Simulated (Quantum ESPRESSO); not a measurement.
## Ba: heat capacity C_V against temperature, fitted and tested on a withheld row

This is not the structure that Ba takes at ambient pressure and room temperature (bcc); it is a model or a phase of other conditions.

System: Ba, 1 Ba in the cell, space group Fm-3m. Cell as run: a = 4.247, b = 4.247, c = 4.247 Å, angles 60.0, 60.0, 60.0°, 1 atoms. From the study “Ba (Fm-3m): from the cell to the phonon bands”.

Method: DFT LDA, scalar-relativistic, plane waves, PseudoDojo norm-conserving pseudopotentials (Quantum ESPRESSO 7.5). Settings shared by all rows: cutoff 63 Ry, 12×12×12 k-mesh, Marzari-Vanderbilt occupations, smearing width 0.02 Ry, 4×4×4 q-mesh, acoustic sum rule “simple”, DOS mesh 13×13×13. These are harmonic frequencies at zero temperature: anharmonic shifts and linewidths and thermal expansion are left out. Spin-orbit coupling is left out, which can matter for the heavy elements here. The structure comes from a database and need not be the phase that is stable at ambient conditions.

Harmonic thermodynamic functions per atom, summed over the density of states scaled to three modes an atom; melting is ignored.

Results; the value marked ? is withheld:

```
temperature (K)  heat capacity C_V (J/mol-atom/K)
              0                              0.00
             50                             20.50
            100                             23.70
            200                                 ?
            300                             24.80
            400                             24.86
            500                             24.89
            600                             24.91
            700                             24.92
            800                             24.92
            900                             24.93
           1000                             24.93
```

**Question.** Fit the rows given and predict the heat capacity C_V at temperature = 200 K.

**Law.** At high temperature the harmonic heat capacity approaches 3R as C_V = 3R (1 − Θ²/20T² + b/T⁴), a parabola in 1/T², with Θ the second-moment Debye temperature. Only rows above 0.85 × 3R are used. In symbols, C_V = c0 + c1 w + c2 w², w = 10⁴/T², with heat capacity C_V in J/mol-atom/K.

**Fit.** Least squares on 9 rows gives c0 = 24.9441, c1 = -1.3148 and c2 = 0.070683.

| temperature (K) | w | computed | fit | computed − fit |
| --- | --- | --- | --- | --- |
| 100 | 1 | 23.70 | 23.700 | 0.000 |
| 300 | 0.11111 | 24.80 | 24.799 | 0.001 |
| 400 | 0.0625 | 24.86 | 24.862 | -0.002 |
| 500 | 0.04 | 24.89 | 24.892 | -0.002 |
| 600 | 0.027778 | 24.91 | 24.908 | 0.002 |
| 700 | 0.020408 | 24.92 | 24.917 | 0.003 |
| 800 | 0.015625 | 24.92 | 24.924 | -0.004 |
| 900 | 0.012346 | 24.93 | 24.928 | 0.002 |
| 1000 | 0.01 | 24.93 | 24.931 | -0.001 |

The intercept, 24.94, stands against 3R = 24.94 J/(mol K). From the linear term, Θ = √(−20 × 10⁴ c1 / c0) = 103 K.

**Prediction.** At temperature = 200 K, w = 0.25, so the law predicts 24.620 J/mol-atom/K. The computed value is 24.62 J/mol-atom/K, within one unit of its last digit of the prediction. The row lies between fitted rows, so this is an interpolation. The miss is of the size of the rounding of the printed values.

Measured cost of this study's runs, whether or not they are used above (LDA, Ba, 1 atom, k-mesh 12×12×12, cutoff 63 Ry), on shared hosts:

| program | run | q-mesh | hardware | wall time |
| --- | --- | --- | --- | --- |
| Quantum ESPRESSO's pw.x | SCF | – | 4 MPI ranks of Arm Neoverse V1 | 10 s |
| Quantum ESPRESSO's ph.x | phonons by linear response | 4×4×4 | 4 MPI ranks of Arm Neoverse V1 | 55 min |
| Quantum ESPRESSO's matdyn.x | phonon density of states | 4×4×4 | 1 thread of Arm Neoverse V1 | 0.89 s |

Each time is that of one step. Some steps read the files of earlier runs, which need not all be listed here.

[Host names and launcher messages were left out of these logs when they were recorded.]

[Logs are printed without paths, hosts, clocks, repeated set-up lines and the standing remarks that a program may print on its own settings, such as how far it seeks lower states.]

[Hosts, paths, dates, database ids (printed as entryN), source tags and the programs' standing remarks are cut or masked in the printed files.]
